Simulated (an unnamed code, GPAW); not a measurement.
## Polarisability and absorbance of two-dimensional PbO2 (model structure)

Aim: how much light one layer of PbO2 (model structure) absorbs, and at which energies. The structure is a model built here, which may or may not match a known phase. The cell is first relaxed with the unnamed code.

Method: DFT, PBE, plane-wave PAW (GPAW data sets), scalar-relativistic, RPA, optical limit, in GPAW 26.7.0.

This is a report of a sequence of runs, with most program output left out.

## 1. The starting structure

The cell holds 3 atoms: 1 Pb and 2 O. Cell: a = 3.309 Å, b = 3.309 Å, c = 27.956 Å, α = 90.0°, β = 90.0°, γ = 60.0°. All Sn replaced by Pb in a single layer of SnO2. Vacuum lies along c. The height across the vacuum is the one that the program set for its solve, not the one typed.

## 2. Relaxation

The structure was built or cut out here, so it is relaxed before any spectrum is computed.

This step: DFT, PBE, plane-wave PAW, default files, scalar-relativistic, relaxation (unnamed code).

The input, input.yaml:

```yaml
crystal:
  lattice:
    - [3.3093720308, -2.9e-09, 0.0]
    - [1.6546860179, 2.8660002478, 0.0]
    - [0.0, 0.0, 18.03074667]
  atoms:
    - { symbol: Pb, position: [0.3333333333, 0.3333333333, 0.5] }
    - { symbol: O, position: [0.0, 0.0, 0.44237743] }
    - { symbol: O, position: [0.6666666667, 0.6666666667, 0.55762257] }
  periodic: [true, true, false]
kpoints:
  mp_grid: { grid: [8, 8, 1] }
scf:
  occupations: { method: fermi_dirac, width: 0.05 }
hamiltonian:
  xc: pbe
output:
  forces: true
  stress: true
relax:
  f_tol: 0.02
  max_steps: 50
  cell: {}
```

Started as:

```console
dft run input.yaml --threads 1 --pin off --max-ram 4096MiB --backend cpu --events-out ev --progress --plain --runs-dir out
```

It took 21 s on 1 thread of Arm Neoverse V1, shared host; peak memory 0.44 GiB.

With the open boundary the program solves in a cell lengthened to 28.0 Å along the normal; volumes below are of that cell.

Step by step:

```csv
step,energy less that of the first step (eV),largest force component (eV/Å),volume (Å³)
1,0.0000,0.8318,265.15
2,-0.1234,0.0346,279.37
3,-0.1233,0.0228,281.21
4,-0.1234,0.0028,281.12
5*,-0.1357,0.0017,281.12
6,-0.1355,0.0004,282.06
7*,-0.1359,0.0004,282.06
```

Relaxation steps marked * repeat the geometry before them on a plane-wave basis chosen anew for their cell, so energy and pressure can jump there.

Forces are held to the 12 operations that the run works with; a distortion that breaks them can't arise in this run.

```csv
cell as run,before,after,change
a (Å),3.309,3.413,+3.1 %
b (Å),3.309,3.413,+3.1 %
```

The atoms that moved most (Å, along periodic axes as changes of fractional coordinates times the final cell, across vacuum about the mean position):

```csv
atom,dx,dy,dz,length
O3,0.000,0.000,0.023,0.023
O2,0.000,0.000,-0.023,0.023
```

Final coordinates:

```
Pb O
1.0
     3.41327    0.00000    0.00000
     1.70663    2.95598    0.00000
     0.00000    0.00000   27.95591
Pb O
1 2
Direct
  0.33333 0.33333 0.32249
  0.00000 0.00000 0.28450
  0.66667 0.66667 0.36047
```

The relaxation ends with a largest force component of 4.0e-4 eV/Å.

## 3. Ground state

The self-consistent density comes first; it also tells whether there is a gap, which decides the occupations and the need for a Drude term.

This step: DFT, PBE, plane-wave PAW (GPAW data sets), scalar-relativistic, ground state (GPAW 26.7.0).

The cell differs from the one that the last finished run ended in (c 27.956 → 18.031 Å).

The input, gs.py:

```python
from ase import Atoms
from ase.dft.bandgap import bandgap
from gpaw import GPAW, PW, FermiDirac

atoms = Atoms(['Pb', 'O', 'O'],
              cell=[[3.413266840195, -0.000000003001, 0.000000000000],
                    [1.706633422697, 2.955975792004, 0.000000000000],
                    [0.000000000000, 0.000000000000, 18.030746670000]],
              scaled_positions=[[0.333333333333, 0.333333333333, 0.500000000000],
                                [0.000000000000, 1.000000000000, 0.441104703700],
                                [0.666666666667, 0.666666666667, 0.558895296300]],
              pbc=[True, True, False])
atoms.calc = GPAW(mode=PW(450), xc='PBE', kpts={'size': (8, 8, 1), 'gamma': True},
                  occupations=FermiDirac(0.05), maxiter=150, txt='gs.txt')
print('energy (eV)', atoms.get_potential_energy())
print('Fermi level (eV)', atoms.calc.get_fermi_level())
print('valence electrons', atoms.calc.get_number_of_electrons())
print('gap (eV)', bandgap(atoms.calc, output=None)[0])
print('direct gap (eV)', bandgap(atoms.calc, direct=True, output=None)[0])
atoms.calc.write('gs.gpw')
```

Started as:

```console
OMP_NUM_THREADS=1 python gs.py
```

This step gave:

| Quantity | Value |
| --- | --- |
| energy | -14.62 eV |
| Fermi energy | -4.367 eV |
| gap on the k-mesh | 1.281 eV |
| direct gap on the mesh | 1.617 eV |
| electrons | 26 |

There is a gap, 1.28 eV on this mesh (points off the mesh can give less), so no carriers' term is needed.

## 4. Bands for the response

At the fixed density, many empty bands are solved on the mesh of the response, since the spectrum sums over them.

This step: DFT, PBE, plane-wave PAW (GPAW data sets), scalar-relativistic, bands at fixed density (GPAW 26.7.0).

The input, nscf.py:

```python
from ase.dft.bandgap import bandgap
from gpaw import GPAW, FermiDirac

calc = GPAW('gs.gpw').fixed_density(kpts={'size': (24, 24, 1), 'gamma': True}, nbands=53, convergence={'bands': 47},
                                    occupations=FermiDirac(0.001), txt='nscf.txt')
print('gap (eV)', bandgap(calc, output=None)[0])
print('direct gap (eV)', bandgap(calc, direct=True, output=None)[0])
print('top band over the Fermi level (eV)', min(calc.get_eigenvalues(kpt=k)[46] for k in range(len(calc.get_ibz_k_points()))) - calc.get_fermi_level())
calc.write('full.gpw', mode='all')
```

Started as:

```console
OMP_NUM_THREADS=1 python nscf.py
```

Numbers from this step:

```
gap on the k-mesh : 1.275 eV
```

## 5. Dielectric function, RPA

Transitions between filled and empty bands, summed over the zone, give the optical response, so mesh, band count and broadening shape it.

The induced potential is part of this response.

This step: DFT, PBE, plane-wave PAW (GPAW data sets), scalar-relativistic, RPA, optical limit (GPAW 26.7.0).

The input, df.py:

```python
from gpaw.response.df import DielectricFunction

df = DielectricFunction('full.gpw', frequencies={'type': 'nonlinear', 'domega0': 0.03, 'omega2': 8},
                        ecut=50,
                        eta=0.2,
                        nbands=47,
                        truncation='2D',
                        txt='df.txt')
for direction in ['x', 'z']:
    df.get_polarizability(xc='RPA', direction=direction, filename=f'df_{direction}.csv')
```

Started as:

```console
OMP_NUM_THREADS=1 python df.py
```

Read-outs, printed or worked out from the files:

```
static polarisability along x : 2.013 Å
strongest absorbance peak     : 6.850 eV
peak absorbance               : 15.23 %
```

Some rows of df_x.csv (energy; Re and Im without local fields; Re and Im with them):

```text
0.000000, 2.097979, 0.000000, 2.012568, 0.000000
0.555532, 2.137100, 0.029820, 2.050091, 0.028610
1.143969, 2.286202, 0.081824, 2.193207, 0.078603
1.768324, 2.646333, 0.311596, 2.538704, 0.300285
2.431988, 3.086593, 1.342038, 2.967148, 1.286600
3.138794, 1.778904, 1.950618, 1.684422, 1.909388
3.893091, 1.449566, 1.477812, 1.330064, 1.393127
4.699832, 1.512040, 1.504720, 1.410389, 1.383562
5.564682, 1.896695, 2.525878, 1.853425, 2.229909
6.494155, 0.814611, 2.950512, 1.009169, 2.767285
7.495775, -1.441758, 1.344853, -1.469421, 1.392225
8.578281, -0.577170, 0.675120, -0.597376, 0.664315
9.751884, -0.016311, 0.670049, -0.042495, 0.617774
11.028587, -0.034984, 1.025711, 0.003840, 0.945513
12.422601, -0.379380, 0.621561, -0.394950, 0.610399
13.950874, -0.375383, 0.680809, -0.324017, 0.624951
15.633783, -0.429136, 0.370094, -0.395237, 0.365897
17.496047, -0.238704, 0.340792, -0.194065, 0.327629
19.567954, -0.265982, 0.261253, -0.236588, 0.258041
```

Values under the direct gap are tails of Lorentzian lines. The absorbance of the free sheet, E ∥ x by photon energy; read off at these points:

```csv
photon energy (eV),"absorbance of the free sheet, E ∥ x (%)"
0.00,0
0.50,0.00809
1.00,0.0396
1.50,0.149
2.00,0.603
2.50,2.32
3.00,3.49
3.50,3.61
4.00,3.37
4.50,3.74
5.00,4.25
5.50,6.76
6.00,9.15
6.50,10.3
6.87,15.2
7.00,13.3
7.50,6.19
8.00,4.24
8.50,3.69
9.00,3.44
9.50,3.13
10.00,4.24
10.50,4.81
11.00,6.11
11.33,7.20
11.50,6.97
12.00,5.37
12.50,4.49
13.00,4.51
13.50,4.91
14.00,5.23
14.50,4.65
15.00,4.62
15.50,3.67
16.00,3.09
16.50,2.89
17.00,2.86
17.50,3.53
18.00,3.79
18.50,3.71
19.00,3.44
19.50,3.14
20.00,3.20
20.50,3.28
21.00,3.50
21.50,3.92
```

Values under the direct gap are tails of Lorentzian lines. Im polarisability per area against photon energy; read off at these points:

```csv
photon energy (eV),E ∥ x (Å),E ∥ z (Å)
0.00,0,0
0.50,0.0254,5.0e-4
1.00,0.0622,0.00123
1.50,0.156,0.00334
2.00,0.476,0.0120
2.50,1.49,0.0175
3.00,1.89,0.0219
3.10,1.93,0.0233
3.50,1.68,0.0281
4.00,1.37,0.0122
4.50,1.36,0.0132
5.00,1.40,0.0139
5.50,2.08,0.0130
6.00,2.64,0.0132
6.50,2.78,0.0180
6.82,4.14,0.0332
7.00,3.47,0.0363
7.50,1.38,0.0634
8.00,0.870,0.0702
8.50,0.708,0.104
9.00,0.622,0.0904
9.50,0.533,0.0922
10.00,0.696,0.0812
10.50,0.756,0.0789
11.00,0.929,0.0760
11.33,1.08,0.0785
11.50,1.03,0.0848
12.00,0.744,0.104
12.50,0.592,0.115
13.00,0.571,0.109
13.50,0.600,0.0907
14.00,0.619,0.0929
14.50,0.528,0.115
15.00,0.507,0.131
15.50,0.386,0.170
16.00,0.313,0.240
16.50,0.283,0.304
16.75,0.271,0.321
17.00,0.272,0.302
17.50,0.328,0.221
18.00,0.343,0.283
18.27,0.322,0.328
18.50,0.328,0.310
19.00,0.295,0.296
19.50,0.261,0.298
20.00,0.260,0.302
20.50,0.260,0.306
21.00,0.271,0.293
21.50,0.298,0.266
```

Re polarisability per area against photon energy:

```csv
photon energy (eV),E ∥ x (Å),E ∥ z (Å)
0,2.01,0.238
1,2.14,0.241
2,2.69,0.248
3,1.95,0.244
4,1.34,0.234
5,1.62,0.246
6,0.975,0.263
7,-1.48,0.290
8,-0.853,0.301
9,-0.414,0.257
10,-0.0379,0.248
11,0.0116,0.261
12,-0.425,0.282
13,-0.273,0.255
14,-0.338,0.299
15,-0.405,0.337
16,-0.354,0.387
17,-0.227,0.227
18,-0.238,0.308
19,-0.267,0.209
20,-0.211,0.189
21,-0.191,0.166
```

The most distinct maxima of the absorbance of the free sheet, E ∥ x lie at 6.87 and 11.33 eV, the highest at 6.87 eV. 

## 6. What came out

| Item | Value |
| --- | --- |
| static polarisability along x | 2.01 Å |
| strongest absorbance peak | 6.85 eV |
| peak absorbance | 15.2 % |

**Reading.** At this level (PBE, RPA) the PbO2 sheet has a static in-plane polarisability of 2.01 Å and absorbs 1.1 % of green light at normal incidence. In the base run the highest peak of the absorbance is 15.2 % of normally incident light, at 6.85 eV (E ∥ x, up to 22 eV). On the mesh the gap is 1.28 eV and the least direct gap 1.62 eV, so on this mesh the band edges lie at different points. Excitons and phonon-assisted transitions are missing; PBE gaps are as a rule too small, which pulls the onset down and the polarisability up, while the missing spin-orbit coupling works the other way with such heavy atoms. Spin-orbit coupling is left out although heavy atoms are present. The sum runs over mesh points, so small or evenly spaced maxima can still be ripples of the mesh. The curves end at 22 eV, about where the summed bands run out. GPAW gives the polarisability directly, with the Coulomb interaction cut off across the sheet. In this version of GPAW the matrix elements of the optical limit are incomplete, which can lower ε − 1 by up to a tenth where first-row anions or d states rule, and shift it by more in d metals.

[Machine, clock and banner lines and Python warnings are left out of the logs.]

[Logs are printed without paths, hosts, clocks, repeated set-up lines and the standing remarks that a program may print on its own settings, such as how far it seeks lower states.]

[Hosts, paths, dates, database ids (printed as entryN), source tags and the programs' standing remarks are cut or masked in the printed files.]
